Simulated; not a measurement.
**O_i (6-fold void) (−2) in a 96-atom cell of HfO2 (P2_1/c)**

Wanted: the geometry of O_i (6-fold void) at charge −2 in HfO2 (P2_1/c), and the states that it brings. We take a cell of 96 host atoms with 1 O put in.

Calculated with an electronic-structure code; plane-wave PAW DFT, r2SCAN; relaxation and single points of a defect supercell at fixed charge in a uniform background.

## (1) Set-up

The cell holds 97 atoms: 32 Hf and 65 O. Cell: a = 10.229 Å, b = 10.363 Å, c = 10.593 Å, α = 90.0°, β = 99.5°, γ = 90.0°. It derives from HfO2 (space group P2_1/c). Nearest the centre at fractional (0.460, 0.238, 0.001): O97 at 0.00 Å, O57 at 1.99 Å, Hf3 at 1.99 Å, O10 at 2.02 Å, O72 at 2.02 Å, O23 at 2.09 Å, O7 at 2.22 Å, Hf61 at 2.59 Å. The cell carries charge −2.

The host's dielectric constants go in as inputs: principal values (4.68, 5.06, 5.10) for the electrons alone, principal values (15.30, 19.46, 21.76) with the ions, computed on the host (DFPT, PBEsol, on the r2SCAN cell), and a cell off the functional's own equilibrium shifts the ionic part.

The cell's shortest repeat is 10.2 Å.

## (2) Relaxation, r2SCAN

Each atom starts 0.05 Å or so off its site in a random direction. Forces are taken at one point at (¼, ¼, ¼). The cell holds 2 electrons more than the neutral one, with a uniform background that keeps it neutral on the whole.

qm2.relax/input.yaml

```yaml
crystal:
  lattice:
    - [5.11472524, 0.0, 0.00439096]
    - [0.0, 5.18131434, 0.0]
    - [-0.8752188, 0.0, 5.22383757]
  atoms:
    - { symbol: Hf, position: [0.27617734, 0.45817284, 0.70826142] }
    - { symbol: Hf, position: [0.72382266, 0.95817284, 0.79173858] }
    - { symbol: Hf, position: [0.72382266, 0.54182716, 0.29173858] }
    - { symbol: Hf, position: [0.27617734, 0.04182716, 0.20826142] }
    - { symbol: O, position: [0.44799697, 0.74237157, 0.97842192] }
    - { symbol: O, position: [0.55200303, 0.24237157, 0.52157808] }
    - { symbol: O, position: [0.55200303, 0.25762843, 0.02157808] }
    - { symbol: O, position: [0.44799697, 0.75762843, 0.47842192] }
    - { symbol: O, position: [0.06994267, 0.33347536, 0.34426322] }
    - { symbol: O, position: [0.93005733, 0.83347536, 0.15573678] }
    - { symbol: O, position: [0.93005733, 0.66652464, 0.65573678] }
    - { symbol: O, position: [0.06994267, 0.16652464, 0.84426322] }
  supercell: [2, 2, 2]
  defects:
    - { interstitial: { symbol: O, position: [0.460359, 0.238119, 0.001468] } }
total_charge: -2
basis:
  ecutwfc: 500
  xc_grid: 2
hamiltonian:
  xc: r2scan
  pseudopotentials: { kind: paw, paw: { folder: soft_1 } }
kpoints:
  mp_grid: { grid: [1, 1, 1], shift: [0.25, 0.25, 0.25] }
scf:
  occupations: { method: fixed }
  max_iter: 60
output:
  forces: true
  charged_corrections:
    epsilon: [[5.04, 0.0, 0.14], [0.0, 5.06, 0.0], [0.14, 0.0, 4.74]]
    static_epsilon: [[21.35, 0.0, 1.58], [0.0, 19.46, 0.0], [1.58, 0.0, 15.71]]
relax:
  f_tol: 0.02
  max_steps: 80
  random_displacement: { amplitude: 0.05, seed: 2864 }
checkpoint:
  write: "../qm2.relax.run"
  compress: false
  write_wavefunctions: true
  write_every: 100000
```

On the command line:

```bash
> dft run input.yaml --threads 32 --pin off --max-ram 56524MiB --backend cuda --events-out ev --progress --plain --runs-dir out --max-vram 78GiB
```

Numbers of over 12 decimals in the logs are rounded to 6 here.

The program printed:

```text
[... repeated set-up lines and file paths are left out, and long positions are rounded to six places ...]
Engine: dft, aarch64-unknown-linux-gnu
Pseudopotentials: kind: paw
Pseudopotential: Hf, paw, valence charge 26, recommended cutoff 500 eV (meta_gga), soft_1/Hf.paw
Pseudopotential: O, paw, valence charge 6, recommended cutoff 500 eV (meta_gga), soft_1/O.paw
Functional definition: r2SCAN
  parameter k0 = 0.174
  parameter k1 = 0.065
  parameter a1 = 4.9479
  exchange = r2scan_x(k0 = k0, k1 = k1, a1 = a1)
  correlation = r2scan_c
[...]
Crystal: 97 atoms, lattice volume = 1107.655 Å³
Basis set: ecut = 500 eV, 28081 PW (Γ), exchange–correlation on 150×160×160 points (8 copies of the dense FFT grid, shifted against one another)
Bands: 735, of which v1, the nominal top of the filled ones, is band 612 counted from 1 (611 counted from 0)
Symmetry: 1 space group operations
k-points: 1
Non-local potential: Hf, projectors of the file, l = 0: 3, l = 1: 2, l = 2: 2, l = 3: 3
Non-local potential: O, projectors of the file, l = 0: 2, l = 1: 2, l = 2: 1
PAW form: soft (Blöchl's): semilocal exchange-correlation on the pseudo side does not see the compensation charge
PAW frozen core: Hf, regenerated for the run's functional (the file was generated under x = pbe(κ = 0.804, μ = 0.219515), c = pbe(β = 0.066725))
PAW frozen core: O, regenerated for the run's functional (the file was generated under x = pbe(κ = 0.804, μ = 0.219515), c = pbe(β = 0.066725))
PAW one-centre angular grid: Hf, 974 points (default); XC on 224 Gauss nodes
PAW one-centre angular grid: O, 302 points (default); XC on 160 Gauss nodes
Initial density: superposition of atomic densities (chi_scale 0.1, normalization cell, long waves kept (reshape's long-wave potential 0.35 eV rms))
Initial wavefunctions: pseudopotential atomic-orbital guess
[...]
Functional: x = r2scan, c = r2scan; τ floored in thin density (d = 2e-4 eV/Å³)
SCF iter   1: F=—  HF=-540603.755279 eV  |F-HF|=—  |Δ(HF+E_count)|=         —  Δρ=1.01e-1  dr2=1.45e2  dr2_τ=6.79e0  ethr=3.10e-3  ⟨swp⟩=4.0  Hψ=1986  notcnv=0  defer=118
preconditioner: auto → Resta (q_TF=auto, 2.774 Å⁻¹)  ε∞=4.7  [insulator: Δε(μ)=0.051 eV  Ē_g=19.875 eV  n_scr=414 (ndim 8)  ℏωp=38.0 eV  f_vac=0.008  ε∞_Penn≈4.7]
SCF iter   2: F=—  HF=-540607.947917 eV  |F-HF|=—  |Δ(HF+E_count)|=    4.19e0  Δρ=7.50e-2  dr2=6.62e1  dr2_τ=7.05e0  ethr=3.10e-3  ⟨swp⟩=3.0  Hψ=1924  notcnv=0  defer=120
[...]
SCF iter  18: F=-540595.142054 eV  HF=-540595.142055 eV  |F-HF|=3.45e-7  |Δ(HF+E_count)|=   2.23e-6  Δρ=3.90e-6  dr2=4.15e-7  dr2_τ=4.45e-8  ethr=8.17e-10  ⟨swp⟩=3.0  Hψ=2006  notcnv=0
SCF 1 converged in 18 iterations: F = -540595.142054 eV  dr2 = 4.15e-7
  greatest PAW one-centre occupation: 0.999 electrons in one spin orbital (limit 2), on the Hf atom at site 60 (counted from 0), in its partial waves of l = 3
relax step   1: F+E_penalty+E_count = -540595.14205447 eV  Δ(F+E_penalty+E_count) = +0.000e0 eV  max|allowed force component| = 4.297e0 eV/Å  Δτ_max = 0.0000 Å  (18 SCF iters, dr2 threshold 1.00e-5 eV, accepted)
[... the SCF cycles and remarks between the steps are left out from here to the last step ...]
relax step   2: F+E_penalty+E_count = -540601.39853536 eV  Δ(F+E_penalty+E_count) = -6.256e0 eV  max|allowed force component| = 2.687e0 eV/Å  Δτ_max = 0.1995 Å  (8 SCF iters, dr2 threshold 1.00e-4 eV, accepted)
relax step   3: F+E_penalty+E_count = -540603.34690144 eV  Δ(F+E_penalty+E_count) = -1.948e0 eV  max|allowed force component| = 1.294e0 eV/Å  Δτ_max = 0.1932 Å  (7 SCF iters, dr2 threshold 1.00e-4 eV, accepted)
relax step   4: F+E_penalty+E_count = -540604.30428580 eV  Δ(F+E_penalty+E_count) = -9.574e-1 eV  max|allowed force component| = 1.137e0 eV/Å  Δτ_max = 0.2000 Å  (6 SCF iters, dr2 threshold 1.00e-4 eV, accepted)
relax step   5: F+E_penalty+E_count = -540604.90545732 eV  Δ(F+E_penalty+E_count) = -6.012e-1 eV  max|allowed force component| = 6.735e-1 eV/Å  Δτ_max = 0.1943 Å  (6 SCF iters, dr2 threshold 1.00e-4 eV, accepted)
relax step   6: F+E_penalty+E_count = -540605.09510101 eV  Δ(F+E_penalty+E_count) = -1.896e-1 eV  max|allowed force component| = 1.253e-1 eV/Å  Δτ_max = 0.2000 Å  (7 SCF iters, dr2 threshold 1.00e-4 eV, accepted)
relax step   7: F+E_penalty+E_count = -540605.10410957 eV  Δ(F+E_penalty+E_count) = -9.009e-3 eV  max|allowed force component| = 3.136e-2 eV/Å  Δτ_max = 0.0332 Å  (7 SCF iters, dr2 threshold 9.81e-7 eV, accepted)
[...]
relax step   8: F+E_penalty+E_count = -540605.10514258 eV  Δ(F+E_penalty+E_count) = -1.033e-3 eV  max|allowed force component| = 1.096e-2 eV/Å  Δτ_max = 0.0158 Å  (8 SCF iters, accepted)
[...]
SCF converged after 2 iterations
[...]
- { symbol: Hf, position: [0.139076, 0.520078, 0.605196] }
    - { symbol: O, position: [0.223511, 0.870299, 0.988826] }
    - { symbol: O, position: [0.273893, 0.616463, 0.759721] }
    - { symbol: O, position: [0.277341, 0.626218, 0.509130] }
    - { symbol: O, position: [0.223434, 0.876205, 0.738703] }
    - { symbol: O, position: [0.032736, 0.663835, 0.673782] }
    - { symbol: O, position: [0.463392, 0.916765, 0.582054] }
    - { symbol: O, position: [0.461615, 0.825463, 0.829632] }
    - { symbol: O, position: [0.032386, 0.584137, 0.923344] }
    - { symbol: Hf, position: [0.638517, 0.226276, 0.356146] }
    - { symbol: Hf, position: [0.862184, 0.476639, 0.401073] }
    - { symbol: Hf, position: [0.860321, 0.270824, 0.147261] }
    - { symbol: Hf, position: [0.641480, 0.016357, 0.104177] }
    - { symbol: O, position: [0.726343, 0.366784, 0.491685] }
    - { symbol: O, position: [0.778989, 0.121244, 0.266179] }
    - { symbol: O, position: [0.775422, 0.129810, 0.016090] }
    - { symbol: O, position: [0.724394, 0.378580, 0.242755] }
    - { symbol: O, position: [0.541026, 0.160687, 0.172959] }
    - { symbol: O, position: [0.965084, 0.414347, 0.078207] }
    - { symbol: O, position: [0.966556, 0.334163, 0.328447] }
    - { symbol: O, position: [0.533937, 0.084512, 0.428378] }
    - { symbol: Hf, position: [0.607904, 0.243296, 0.861955] }
    - { symbol: Hf, position: [0.861526, 0.476005, 0.897820] }
    - { symbol: Hf, position: [0.861989, 0.267276, 0.651207] }
    - { symbol: Hf, position: [0.636212, 0.023442, 0.611921] }
    - { symbol: O, position: [0.720381, 0.375176, 0.993294] }
    - { symbol: O, position: [0.773022, 0.121158, 0.762562] }
    - { symbol: O, position: [0.775428, 0.125191, 0.514979] }
    - { symbol: O, position: [0.731544, 0.377167, 0.741423] }
    - { symbol: O, position: [0.527927, 0.167054, 0.680149] }
    - { symbol: O, position: [0.967946, 0.412845, 0.579808] }
    - { symbol: O, position: [0.969678, 0.333108, 0.829460] }
    - { symbol: O, position: [0.545978, 0.063023, 0.915599] }
    - { symbol: Hf, position: [0.637838, 0.729794, 0.359844] }
    - { symbol: Hf, position: [0.863068, 0.978048, 0.399583] }
    - { symbol: Hf, position: [0.864498, 0.769828, 0.148619] }
    - { symbol: Hf, position: [0.638608, 0.525915, 0.113253] }
    - { symbol: O, position: [0.724172, 0.870132, 0.493872] }
    - { symbol: O, position: [0.777125, 0.621201, 0.267850] }
    - { symbol: O, position: [0.778863, 0.628179, 0.016223] }
    - { symbol: O, position: [0.727600, 0.879421, 0.243396] }
    - { symbol: O, position: [0.542933, 0.681531, 0.174125] }
    - { symbol: O, position: [0.964330, 0.915778, 0.079225] }
    - { symbol: O, position: [0.967791, 0.832806, 0.330310] }
    - { symbol: O, position: [0.534613, 0.581686, 0.418586] }
    - { symbol: Hf, position: [0.638899, 0.727195, 0.858055] }
    - { symbol: Hf, position: [0.858284, 0.982705, 0.896507] }
    - { symbol: Hf, position: [0.860115, 0.768852, 0.649756] }
    - { symbol: Hf, position: [0.629593, 0.511470, 0.608586] }
    - { symbol: O, position: [0.725818, 0.867453, 0.992261] }
    - { symbol: O, position: [0.774099, 0.620390, 0.766688] }
    - { symbol: O, position: [0.772218, 0.623874, 0.518273] }
    - { symbol: O, position: [0.721426, 0.877748, 0.741825] }
    - { symbol: O, position: [0.533275, 0.662615, 0.672490] }
    - { symbol: O, position: [0.966369, 0.913666, 0.579628] }
    - { symbol: O, position: [0.963784, 0.834065, 0.829091] }
    - { symbol: O, position: [0.537519, 0.587828, 0.933096] }
    - { symbol: O, position: [0.444936, 0.280440, -0.051363] }
```

It took 14 s on 1 × NVIDIA GB200 with 32 threads of Arm Neoverse V2, shared host; peak memory 2.6 GiB; 36 s of CPU time.

Relaxation path:

```
step  energy less that of the first step (eV)  largest force component (eV/Å)
   1                                   0.0000                          4.2969
   2                                  -6.2565                          2.6867
   3                                  -8.2048                          1.2944
   4                                  -9.1622                          1.1368
   5                                  -9.7634                          0.6735
   6                                  -9.9530                          0.1253
   7                                  -9.9621                          0.0314
   8                                  -9.9631                          0.0110
```

The atoms that moved most (Å, from the sites as typed, ahead of the random displacement):

| atom | dx | dy | dz | length |
| --- | --- | --- | --- | --- |
| O23 | 0.342 | 0.660 | -0.596 | 0.953 |
| O97 | -0.067 | 0.438 | -0.551 | 0.707 |
| O10 | -0.153 | 0.340 | 0.279 | 0.466 |
| O22 | 0.112 | -0.204 | -0.348 | 0.418 |
| Hf61 | -0.324 | 0.147 | 0.083 | 0.365 |
| O72 | 0.123 | -0.210 | -0.067 | 0.252 |
| Hf3 | 0.148 | -0.003 | -0.171 | 0.226 |
| O81 | 0.076 | 0.153 | 0.022 | 0.173 |

The largest force component ends at 0.0110 eV/Å, within the tolerance of 0.02 eV/Å. The energy fell by 9.96 eV, counted from the randomly displaced start.

Neighbours of O97 at the end:

| atom | distance (Å) |
| --- | --- |
| Hf61 | 2.067 |
| Hf14 | 2.118 |
| Hf3 | 2.160 |
| O23 | 2.344 |
| O10 | 2.399 |
| O72 | 2.527 |
| O7 | 2.582 |
| O17 | 2.601 |

## (3) Levels and charges at this geometry

The relaxed structure is kept and the sampling changed to a 2×2×2 shifted mesh. This run also reports how far each state near the gap is spread.

The sampling is now a 2×2×2 shifted mesh.

qm2.point/input.yaml

```yaml
crystal:
  checkpoint: "../qm2.relax.run"
  host: checkpoint
total_charge: -2
basis:
  ecutwfc: 500
  xc_grid: 2
hamiltonian:
  xc: r2scan
  pseudopotentials: { kind: paw, paw: { folder: soft_1 } }
kpoints:
  mp_grid: { grid: [2, 2, 2], shift: [0.5, 0.5, 0.5] }
scf:
  occupations: { method: fermi_dirac, width: 0.01 }
  max_iter: 60
output:
  forces: true
  eigenvalues: true
  charged_corrections:
    epsilon: [[5.04, 0.0, 0.14], [0.0, 5.06, 0.0], [0.14, 0.0, 4.74]]
    static_epsilon: [[21.35, 0.0, 1.58], [0.0, 19.46, 0.0], [1.58, 0.0, 15.71]]
    defect_position: [0.460359, 0.238119, 0.001468]
  eigenstates: { localisation: true }
  populations: true
  band_densities: [{ bands: [v1, v1] }, { bands: [c1, c1] }]
  write_density: true
  write_potential: true
  volumetric_format: npy
checkpoint:
  read: "../qm2.relax.run"
  write: "../qm2.point.run"
  compress: false
  write_wavefunctions: false
  write_every: 100000
```

The program printed:

```text
crystal.checkpoint: the structure is that of <dir>, a `relax` run, at its step 8: its result, under r2scan at a charge of -2 e; 97 atoms read, 0 with a starting moment; crystal.structure_sha256 for th [...]
[...]
Crystal: 97 atoms, lattice volume = 1107.655 Å³
Basis set: ecut = 500 eV, 28081 PW (Γ), exchange–correlation on 150×160×160 points (8 copies of the dense FFT grid, shifted against one another)
Bands: 735, of which v1, the nominal top of the filled ones, is band 612 counted from 1 (611 counted from 0)
[...]
k-points: 4 of 8 (time reversal used)
[...]
SCF iter   3: F=—  HF=-540605.097778 eV  |F-HF|=—  |Δ(HF+E_count)|=   8.29e-8  Δρ=6.08e-6  dr2=3.25e-7  dr2_τ=4.09e-8  ethr=1.92e-10  ⟨swp⟩=2.0  Hψ=4652  notcnv=0
SCF iter   4: F=-540605.097778 eV  HF=-540605.097778 eV  |F-HF|=9.66e-9  |Δ(HF+E_count)|=   1.02e-8  Δρ=1.87e-6  dr2=2.81e-8  dr2_τ=2.33e-9  ethr=8.17e-12  ⟨swp⟩=12.0  Hψ=32538  notcnv=0
SCF 1 converged in 4 iterations: F = -540605.097778 eV  dr2 = 2.81e-8
[...]
SCF converged after 4 iterations
Free energy (F): -540605.097778 eV
[...]
Fermi energy:    15.274311 eV
[...]
--- Löwdin populations: 97 sites ---
[...]
spilling = 0.002761 (of n_electrons = 1224.000000)
--- Band densities, each state counted as filled ---
[...]
```

Wall time 7.5 s (1 × NVIDIA GB200 with 32 threads); peak memory 3.9 GiB; 70 s of CPU time.

Under r2SCAN at a 2×2×2 shifted mesh the largest force component on this structure is 0.01 eV/Å.

States next to the filling edge at the first k-point, on the run's own zero (eigenstates.tsv). The participation number counts the atoms that a state is spread over, of 97; bands count from 0.

```csv
spin,band,energy (eV),occupation,participation,largest share on,share
both,606,12.361,2.00,46.9,O24,0.04
both,607,12.436,2.00,20.0,O72,0.14
both,608,12.473,2.00,22.8,O11,0.11
both,609,12.603,2.00,21.5,O24,0.08
both,610,13.015,2.00,5.9,O23,0.29
both,611,13.132,2.00,5.7,O97,0.35
both,612,17.452,0.00,53.8,Hf74,0.04
both,613,17.552,0.00,58.6,Hf37,0.04
both,614,17.677,0.00,37.4,Hf15,0.10
both,615,17.721,0.00,55.0,Hf15,0.06
both,616,17.813,0.00,50.0,Hf64,0.05
```

Under r2SCAN at the first k-point of a 2×2×2 shifted mesh, the highest filled state is spread over 6 of 97 atoms, and the lowest empty one, 4.32 eV above it, is spread over 54 of 97 atoms.

From the caveats of place-levels on the r2SCAN run of this state at a 2×2×2 shifted mesh, each cut to its opening words:

- charge −2: it parts from the run at its places by a charge that spreads by about 3 Å along one vector (1.7 Å or more is wide), by its potential at epsilon [[5.04, 0, [...]
- charge −2: its alignment with the host at atomic sites is doubtful: the mean over the far sites moves by -0.0554 eV from their farther parts to their nearer, more than [...]

## (4) Outcome

```
charge                                                                 : −2
total moment                                                           : none, the run has no spin polarisation
energy gained in the first finished relaxation of this state as set up : 9.96 eV, from the start as set up
largest displacement from the places given at the start                : 0.95 Å
neighbours of O97                                                      : Hf 2.07, Hf 2.12, Hf 2.16, O 2.34, O 2.40, O 2.53, O 2.58 Å
highest filled state at the first k-point                              : spread over 6 of 97 atoms
lowest empty state at the first k-point                                : 4.32 eV above it, spread over 54 of 97 atoms
```

At charge −2 the cell relaxes by 9.96 eV from its start (a figure that depends in part on that start) in its first finished relaxation; after the last one (r2SCAN) atoms stand up to 0.95 Å from the places given at the start; at the first k-point the highest filled state is spread over 6 of 97 atoms and the lowest empty one lies 4.32 eV above it. place-levels (r2SCAN) holds charge −2 at 0 μB (lowest) and 2 μB (3.62 eV over the lowest), and puts (−1/−2) at 1.30 eV (no change of the lowest state) above the valence top, with a gap of 4.60 eV. The energy fell by 9.963 eV from the randomly displaced start; against the sites as typed, O23 ends farthest off, by 0.95 Å. O97 ends 0.71 Å from where it was put, so the defect's name tells the start alone. Against a neutral run at the same places, place-levels reads the difference in charge as wide (2.96 Å where it is widest against the cell, wide from 1.75 Å); the carrier so read can be that of either run. Keep in mind: r2SCAN makes the gap too small and tends to spread out bound carriers; spin–orbit coupling, which can matter with heavy atoms, is left out.

[Logs are printed without paths, hosts, clocks, repeated set-up lines and the standing remarks that a program may print on its own settings, such as how far it seeks lower states.]

[Hosts, paths, dates, database ids (printed as entryN), source tags and the programs' standing remarks are cut or masked in the printed files.]

[A defect's name tells the site on which it was built; relaxed atoms can leave that site.]

[For some hosts the program warned that the k-mesh of the response run may be too coarse for force constants and the static dielectric constant; such warnings are not shown here.]
